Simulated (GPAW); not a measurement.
# Ti K ELNES/XANES of Ti on a Si site (antisite) in TiSi2 from DFT, part 3 of 3

Aim: near-edge spectra at the defect, next to it and farther off in Ti on a Si site (antisite) in TiSi2.

GPAW 26.7.0; X-ray absorption from dipole matrix elements to empty bands, plane-wave PAW PBE.

So far. Step 5 (Spectrum with XCH, Ti atom 9): Main maxima below 25 eV (height): 1.7 eV (0.80), 5.5 eV (0.72), 12.6 eV (1.36) and 16.9 eV (1.34). A K edge sees empty p states. The weak features of the first eV are p character mixed into the empty d bands; the main 4p edge lies above them. Step 5 (Spectrum with XCH, Ti atom 9): The total-energy difference is 4982.94 eV. One term is added: -22.82 eV, since the hole is spin-paired here and a spin-polarised one costs that much less in the free atom (computed apart).

## 7. Spectrum with XCH, Si atom 16

The holes are 7.1 Å apart. The excited electron is kept in the cell, where it fills the lowest empty states and screens the hole. After the field has converged, empty bands are computed with the density fixed and the dipole matrix elements are summed.

The absorber has 3 Si at 2.47 to 2.52 Å, 2 Ti at 2.54 to 2.65 Å and 3 Ti at 2.67 to 2.72 Å (8-fold; 2.5 Å from the defect atom).

File xas.py:

```python
import numpy as np
from ase import Atoms
from ase.parallel import parprint, paropen
from gpaw import GPAW, PW, FermiDirac, Mixer, MixerDif, setup_paths
from gpaw.test import gen
setup_paths.insert(0, '.')
gen('Si', name='fch1s', xcname='PBE', corehole=(1, 0, 1), write_xml=True)
from gpaw.mpi import world
world.barrier()

atoms = Atoms('Ti9Si15',
    cell=[[0, 0, 7.13034794],
     [1.76510502, -6.75928154, 3.56517397],
     [7.0604201, 0, -3.56517397]],
    scaled_positions=[[0.7477784, 0.2060385, 0.4516138],
     [0.2518752, 0.2037601, 0.4574982],
     [0.9959188, 0.1979485, 0.9396733],
     [0.4950895, 0.2052777, 0.9454542],
     [0.0096639, 0.799635, 0.0519437],
     [0.4925564, 0.799562, 0.0516765],
     [0.2494087, 0.7990567, 0.548081],
     [0.7498027, 0.7988581, 0.5481622],
     [0.9350284, 0.5024429, 0.1223256],
     [0.4398197, 0.4967094, 0.1264581],
     [0.1835269, 0.5047819, 0.6216921],
     [0.6856435, 0.5031232, 0.6245542],
     [0.8108605, 0.4991826, 0.377315],
     [0.3174593, 0.4994073, 0.3775359],
     [0.0649049, 0.4990007, 0.8703126],
     [0.5564791, 0.4992627, 0.8703155],
     [0.3237904, 0.8847725, 0.2821855],
     [0.8227861, 0.8774233, 0.2728778],
     [0.5854176, 0.8684913, 0.7893164],
     [0.0707181, 0.8840312, 0.7751811],
     [0.4169424, 0.1302608, 0.2164885],
     [0.9195681, 0.1300235, 0.2168445],
     [0.6738447, 0.1154435, 0.7207697],
     [0.1817399, 0.1155003, 0.7208955]],
    pbc=True)
atoms.calc = calc = GPAW(legacy_gpaw=True, mode=PW(400, force_complex_dtype=True), xc='PBE', setups={15: 'fch1s'},
    kpts={'size': (3, 2, 2), 'gamma': True}, occupations=FermiDirac(0.1),
    charge=-1, mixer=Mixer(0.1, 5, 50), maxiter=150,
    convergence={'density': 0.0001, 'eigenstates': 1e-6}, txt='scf.txt')
energy = atoms.get_potential_energy() + calc.get_reference_energy()
ef = calc.get_fermi_level()
out = dict(energy=energy, fermi=ef, forces=atoms.get_forces().tolist())
parprint(f'all-electron energy {energy:.4f} eV, Fermi level {ef:.4f} eV')
ev = np.array([[calc.get_eigenvalues(k, s) for k in range(len(calc.get_ibz_k_points()))] for s in range(calc.get_number_of_spins())])
out['homo'], out['lumo'], out['counts'] = ev[ev < ef].max(), ev[ev > ef].min(), sorted(set((ev < ef).sum((0, 2)).tolist()))
out['filled'] = (ev[:, 0] < ef).sum(1).tolist()

from ase.units import Ha
from gpaw.xas import dipole_matrix_elements
nb = int(calc.get_number_of_electrons() / 2) + 205
top, nb = nb, nb + 8 + nb // 12
nscf = calc.fixed_density(kpts={'size': (4, 3, 3), 'gamma': True}, nbands=nb,
    convergence={'bands': top, 'eigenstates': 5e-3}, maxiter=60, txt='nscf.txt')
cell = atoms.cell.array
ops = [cell.T @ U.T @ np.linalg.inv(cell.T) for U in nscf.wfs.kd.symmetry.op_scc]
E = np.arange(-6, 28, 0.1)
fwhm = np.interp(E, [4, 25], [0.9, 3.5])
Y, X, zero, highest = 0, 0, 1e9, 1e9
for spin in range(nscf.get_number_of_spins()):
    wfs = nscf.wfs
    mine = wfs.bd.get_slice()  # this rank's bands
    A = dipole_matrix_elements(wfs.setups[15])
    eps = np.zeros((wfs.kd.nibzkpts, nb))
    d = np.zeros((3, A.shape[1], wfs.kd.nibzkpts, nb), complex)
    for kpt in wfs.kpt_u:
        if kpt.s == spin and 15 in kpt.P_ani:
            eps[kpt.k, mine] = kpt.eps_n * Ha
            d[:, :, kpt.k, mine] = (kpt.weight * wfs.nspins / 2) ** 0.5 * np.inner(A, kpt.P_ani[15])
    world.sum(eps)
    world.sum(d)
    T = np.einsum('amkn,bmkn->abkn', d, d.conj()).real
    T = sum(np.einsum('ai,ijkn,bj->abkn', R, T, R) for R in ops) / len(ops)
    empty = eps > ef
    zero, highest = min(zero, eps[empty].min()), min(highest, eps[:, top - 1].min())
    lines = [(eps, T, empty)] if spin == 0 else lines + [(eps, T, empty)]
for eps, T, empty in lines:
    f = np.einsum('aakn->akn', T).reshape(3, -1)
    x = eps.ravel() - zero
    w = np.interp(x, E, fwhm) / 2.35482
    g = np.exp(-0.5 * ((E[:, None] - x) / w) ** 2) / (w * (2 * np.pi) ** 0.5)
    Y = Y + (f * empty.ravel()) @ g.T
    X = X + (f * ~empty.ravel()) @ g.T
out.update(E=E.round(2).tolist(), xas=Y.tolist(), xes=X.tolist(), zero=zero, valid=highest - zero, nk=len(eps), nb=nb)
for i in range(0, len(E), 10):
    parprint(f'{E[i]:7.2f}', *(f'{v:10.3e}' for v in Y[:, i]))
import json
with paropen('out.json', 'w') as f:
    json.dump(out, f)
```

Run with:

```console
$ OMP_NUM_THREADS=1 mpirun -n 4 gpaw python xas.py
```

Numbers of over 12 decimals in the logs are rounded to 6 here.

What it wrote:

```text
Input parameters:
  charge: -1
  convergence: {density: 0.0001,
                eigenstates: 1e-06}
  kpts: {gamma: True,
         size: (3, 2, 2)}
  maxiter: 150
  mixer: {backend: pulay,
          beta: 0.1,
          method: separate,
          nmaxold: 5,
          weight: 50}
  mode: {ecut: 400.0,
         force_complex_dtype: True,
         name: pw}
  occupations: {fixmagmom: False,
[...]
*p    :     0.471994
*d    :     0.000000
--------------------------------

Diagonalizing with gridspacing h=0.050

state   all-electron     PAW
-------------------------------
3s:      -0.832019    -0.832268
3p:      -0.528006    -0.528057
*d:                   -0.145245
*f:                   -0.019937
-------------------------------
all-electron energy -325612.6840 eV, Fermi level 10.1759 eV
[...]
26.00  3.453e-06  5.121e-06  3.265e-06
  27.00  3.382e-06  5.166e-06  3.254e-06
[key lines of the parts left out:]
Converged after 19 iterations.
Dipole moment: (-0.793898, -0.573881, 0.312086) |e|*Ang
Free energy:   -162.982910
Fermi level: 10.17590
```

The job ended after 4.9 min (4 MPI ranks of Arm Neoverse V2, shared host; peak memory 0.73 GiB; 19 min of CPU time).

The Si K spectrum, Si atom 16, excited-electron core hole (neutral cell) (energy from the lowest empty level; intensity scaled to a mean of 1 over the first 20 eV):

```csv
E (eV),isotropic,ε ∥ x,ε ∥ y,ε ∥ z
-2.0,0.00,0.00,0.00,0.00
-1.5,0.00,0.00,0.00,0.00
-1.0,0.00,0.00,0.00,0.00
-0.5,0.06,0.06,0.04,0.07
0.0,0.33,0.33,0.25,0.42
0.5,0.69,0.73,0.53,0.81
1.0,0.86,1.04,0.67,0.86
1.5,0.92,1.15,0.79,0.81
2.0,0.90,0.94,0.98,0.78
2.5,1.09,0.85,1.45,0.97
3.0,1.38,0.97,1.90,1.28
3.5,1.62,1.25,2.23,1.40
4.0,1.87,1.61,2.58,1.41
4.5,1.75,1.51,2.28,1.47
5.0,1.63,1.43,1.89,1.57
5.5,1.56,1.46,1.66,1.56
6.0,1.45,1.48,1.50,1.36
6.5,1.37,1.58,1.23,1.31
7.0,1.30,1.56,0.90,1.43
7.5,1.16,1.33,0.71,1.44
8.0,1.01,1.10,0.64,1.30
8.5,0.91,1.00,0.58,1.17
9.0,0.88,1.00,0.56,1.09
9.5,0.89,1.02,0.60,1.04
10.0,0.89,1.03,0.64,0.99
10.5,0.87,1.03,0.65,0.94
11.0,0.85,1.00,0.64,0.91
11.5,0.83,0.95,0.65,0.90
12.0,0.81,0.87,0.66,0.90
12.5,0.79,0.82,0.68,0.88
13.0,0.77,0.78,0.71,0.84
13.5,0.76,0.77,0.73,0.79
14.0,0.77,0.78,0.75,0.77
14.5,0.79,0.82,0.78,0.77
15.0,0.81,0.86,0.78,0.79
15.5,0.82,0.89,0.76,0.82
16.0,0.81,0.88,0.71,0.84
16.5,0.78,0.85,0.64,0.85
17.0,0.76,0.82,0.59,0.85
17.5,0.74,0.80,0.57,0.85
18.0,0.75,0.81,0.59,0.85
18.5,0.77,0.82,0.63,0.86
19.0,0.81,0.84,0.70,0.88
19.5,0.85,0.85,0.78,0.91
20.0,0.88,0.86,0.85,0.92
20.5,0.89,0.86,0.91,0.91
21.0,0.90,0.86,0.95,0.89
21.5,0.90,0.86,0.98,0.86
22.0,0.89,0.85,0.99,0.82
22.5,0.87,0.84,0.99,0.78
23.0,0.85,0.82,0.99,0.75
23.5,0.84,0.80,0.99,0.72
24.0,0.82,0.77,0.99,0.70
24.5,0.80,0.74,0.99,0.68
25.0,0.79,0.72,1.00,0.67
25.5,0.79,0.70,1.01,0.66
26.0,0.78,0.69,1.02,0.65
```

Main maxima below 24 eV (height): 4.1 eV (1.87), 15.5 eV (0.82) and 21.1 eV (0.90). A K edge sees empty p states on the absorber.

The total-energy difference is 1851.31 eV. One term is added: -14.97 eV, since the hole is spin-paired here and a spin-polarised one costs that much less in the free atom (computed apart). The photon energy is then 1836.34 eV. The tabulated edge of the element is 1839 eV. The functional leaves an error of a few eV in such absolute values.

## 8. Spectrum with XCH, Si atom 11

The holes are 7.1 Å apart. The excited electron is kept in the cell, where it fills the lowest empty states and screens the hole. After the field has converged, empty bands are computed with the density fixed and the dipole matrix elements are summed.

The absorber has 4 Si at 2.47 to 2.50 Å and 4 Ti at 2.65 to 2.68 Å (8-fold; 3.5 Å from the defect atom).

Edit xas.py of step 7 so:

```diff
@@ -39,3 +39,3 @@
     pbc=True)
-atoms.calc = calc = GPAW(legacy_gpaw=True, mode=PW(400, force_complex_dtype=True), xc='PBE', setups={15: 'fch1s'},
+atoms.calc = calc = GPAW(legacy_gpaw=True, mode=PW(400, force_complex_dtype=True), xc='PBE', setups={10: 'fch1s'},
     kpts={'size': (3, 2, 2), 'gamma': True}, occupations=FermiDirac(0.1),
@@ -65,3 +65,3 @@
     mine = wfs.bd.get_slice()  # this rank's bands
-    A = dipole_matrix_elements(wfs.setups[15])
+    A = dipole_matrix_elements(wfs.setups[10])
     eps = np.zeros((wfs.kd.nibzkpts, nb))
@@ -69,5 +69,5 @@
     for kpt in wfs.kpt_u:
-        if kpt.s == spin and 15 in kpt.P_ani:
+        if kpt.s == spin and 10 in kpt.P_ani:
             eps[kpt.k, mine] = kpt.eps_n * Ha
-            d[:, :, kpt.k, mine] = (kpt.weight * wfs.nspins / 2) ** 0.5 * np.inner(A, kpt.P_ani[15])
+            d[:, :, kpt.k, mine] = (kpt.weight * wfs.nspins / 2) ** 0.5 * np.inner(A, kpt.P_ani[10])
     world.sum(eps)
```

What it wrote:

```text
Input parameters:
  charge: -1
  convergence: {density: 0.0001,
                eigenstates: 1e-06}
  kpts: {gamma: True,
         size: (3, 2, 2)}
  maxiter: 150
  mixer: {backend: pulay,
          beta: 0.1,
          method: separate,
          nmaxold: 5,
          weight: 50}
  mode: {ecut: 400.0,
         force_complex_dtype: True,
         name: pw}
  occupations: {fixmagmom: False,
[...]
*p    :     0.471994
*d    :     0.000000
--------------------------------

Diagonalizing with gridspacing h=0.050

state   all-electron     PAW
-------------------------------
3s:      -0.832019    -0.832268
3p:      -0.528006    -0.528057
*d:                   -0.145245
*f:                   -0.019937
-------------------------------
all-electron energy -325612.3685 eV, Fermi level 10.1831 eV
[...]
26.00  3.363e-06  4.934e-06  3.002e-06
  27.00  3.346e-06  5.042e-06  2.955e-06
[key lines of the parts left out:]
Converged after 19 iterations.
Dipole moment: (-0.824685, -0.549873, 0.378072) |e|*Ang
Free energy:   -162.671366
Fermi level: 10.18309
```

It took 4.9 min on 4 MPI ranks; peak memory 0.73 GiB.

The Si K spectrum, Si atom 11, excited-electron core hole (neutral cell) (energy from the lowest empty level; intensity scaled to a mean of 1 over the first 20 eV):

```csv
E (eV),isotropic,ε ∥ x,ε ∥ y,ε ∥ z
-2.0,0.00,0.00,0.00,0.00
-1.4,0.00,0.00,0.00,0.00
-0.8,0.01,0.02,0.00,0.02
-0.2,0.23,0.30,0.07,0.33
0.4,0.69,0.89,0.26,0.93
1.0,0.91,1.10,0.47,1.17
1.6,1.03,1.48,0.59,1.03
2.2,1.19,1.53,0.94,1.10
2.8,1.53,1.37,1.71,1.52
3.4,1.76,1.57,2.09,1.64
4.0,1.83,1.63,2.28,1.58
4.6,1.65,1.38,2.17,1.38
5.2,1.38,0.99,1.93,1.22
5.8,1.27,0.94,1.66,1.21
6.4,1.20,1.11,1.25,1.24
7.0,1.17,1.28,0.85,1.40
7.6,1.09,1.29,0.63,1.34
8.2,0.97,1.17,0.58,1.16
8.8,0.92,1.07,0.58,1.10
9.4,0.90,1.03,0.62,1.07
10.0,0.88,1.02,0.64,0.99
10.6,0.87,1.01,0.65,0.96
11.2,0.86,0.98,0.65,0.94
11.8,0.84,0.95,0.68,0.89
12.4,0.82,0.94,0.68,0.84
13.0,0.82,0.96,0.67,0.81
13.6,0.82,0.96,0.68,0.81
14.2,0.82,0.92,0.72,0.82
14.8,0.82,0.86,0.75,0.84
15.4,0.80,0.80,0.73,0.87
16.0,0.77,0.76,0.66,0.89
16.6,0.73,0.74,0.59,0.87
17.2,0.70,0.72,0.55,0.84
17.8,0.70,0.72,0.56,0.82
18.4,0.73,0.72,0.62,0.84
19.0,0.77,0.75,0.70,0.87
19.6,0.82,0.80,0.79,0.89
20.2,0.85,0.83,0.86,0.88
20.8,0.86,0.83,0.91,0.84
21.4,0.85,0.81,0.95,0.79
22.0,0.83,0.78,0.97,0.73
22.6,0.80,0.75,0.97,0.69
23.2,0.78,0.72,0.96,0.67
23.8,0.76,0.70,0.95,0.65
24.4,0.75,0.68,0.94,0.63
25.0,0.73,0.66,0.93,0.61
25.6,0.72,0.65,0.94,0.59
```

Main maxima below 24 eV (height): 4.0 eV (1.83) and 20.6 eV (0.86). 

The total-energy difference is 1851.62 eV. With the free-atom term of -14.97 eV for this edge, the photon energy is 1836.65 eV.

## 9. The sites side by side

```csv
atom,surroundings,onset shift (eV),energy of the highest intensity below 24 eV
16,"3 Si at 2.47 to 2.52 Å, 2 Ti at 2.54 to 2.65 Å and 3 Ti at 2.67 to 2.72 Å (8-fold; 2.5 Å from the defect atom)",+0.00,4.1
11,4 Si at 2.47 to 2.50 Å and 4 Ti at 2.65 to 2.68 Å (8-fold; 3.5 Å from the defect atom),+0.32,4.0
```

On one energy scale, from the first site's zero:

```csv
E (eV),atom 16,atom 11
-2.0,0.00,0.00
-1.0,0.00,0.00
0.0,0.33,0.16
1.0,0.86,0.82
2.0,0.90,1.04
3.0,1.38,1.46
4.0,1.87,1.80
5.0,1.63,1.60
6.0,1.45,1.29
7.0,1.30,1.19
8.0,1.01,1.07
9.0,0.88,0.92
10.0,0.89,0.89
11.0,0.85,0.87
12.0,0.81,0.84
13.0,0.77,0.82
14.0,0.77,0.82
15.0,0.81,0.82
16.0,0.81,0.79
17.0,0.76,0.73
18.0,0.75,0.70
19.0,0.81,0.75
20.0,0.88,0.83
21.0,0.90,0.86
22.0,0.89,0.84
23.0,0.85,0.80
24.0,0.82,0.77
25.0,0.79,0.74
26.0,0.78,0.72
```

## 10. What came out

```
absorber and edge                               : Ti K, atom 9 of the ground-state input (counted from 1)
surroundings                                    : 4 Si at 2.54 Å, 4 Ti at 2.73 to 2.75 Å and 4 Si at 3.00 to 3.08 Å (distorted cuboctahedral; the defect atom itself)
highest intensity below 24 eV                   : 12.6 eV above the zero, height 1.36
photon energy of the zero, with the added terms : 4960.1 eV (raw 4982.9 eV; uncertain by a few eV)
```

What this shows: The Ti K edge of atom 9, with 4 Si at 2.54 Å, 4 Ti at 2.73 to 2.75 Å and 4 Si at 3.00 to 3.08 Å (distorted cuboctahedral; the defect atom itself), has its highest intensity of the first 24 eV at 12.6 eV above the zero, near 4973 eV in photon energy (uncertain by a few eV), 1.4 times the mean level of the first 20 eV (Gaussian full width 0.94 eV up to 4 eV, rising linearly to 3.5 eV at 25 eV). The Si K spectra of the 2 sites differ in shape by up to 8 % r.m.s. after the best shift, and their zeros spread over 0.32 eV. At the Ti K edge of atom 9 polarisation matters most near 9.4 eV, where the curves differ by 0.8 on this scale. The strongest dipole feature below the main edge lies at 1.7 eV (height 0.80); the site lacks an inversion centre, which allows local p–d mixing besides the mixing with the neighbours' empty states; the run doesn't separate the two. Quadrupole 1s→3d transitions, which feed the pre-edge, are not in the dipole spectrum. In so small a cell the defects form an ordered array, and no site is far from one. The mesh is coarse (0.31 Å⁻¹ between points), so small maxima may be mesh ripples.

[Banner, clock and machine lines of the logs are left out without a mark of their own.]

[Logs are printed without paths, hosts, clocks, repeated set-up lines and the standing remarks that a program may print on its own settings, such as how far it seeks lower states.]

[Hosts, paths, dates, database ids (printed as entryN), source tags and the programs' standing remarks are cut or masked in the printed files.]

[Lists of maxima count a maximum above −3 eV only where it reaches 4 % of the highest in the window and stands out from its surroundings by 2 % of it (1.5 % where it reaches 55 %); shoulders and weaker maxima are passed over, and of the rest the first, up to two pre-edge ones and the few strongest are named.]
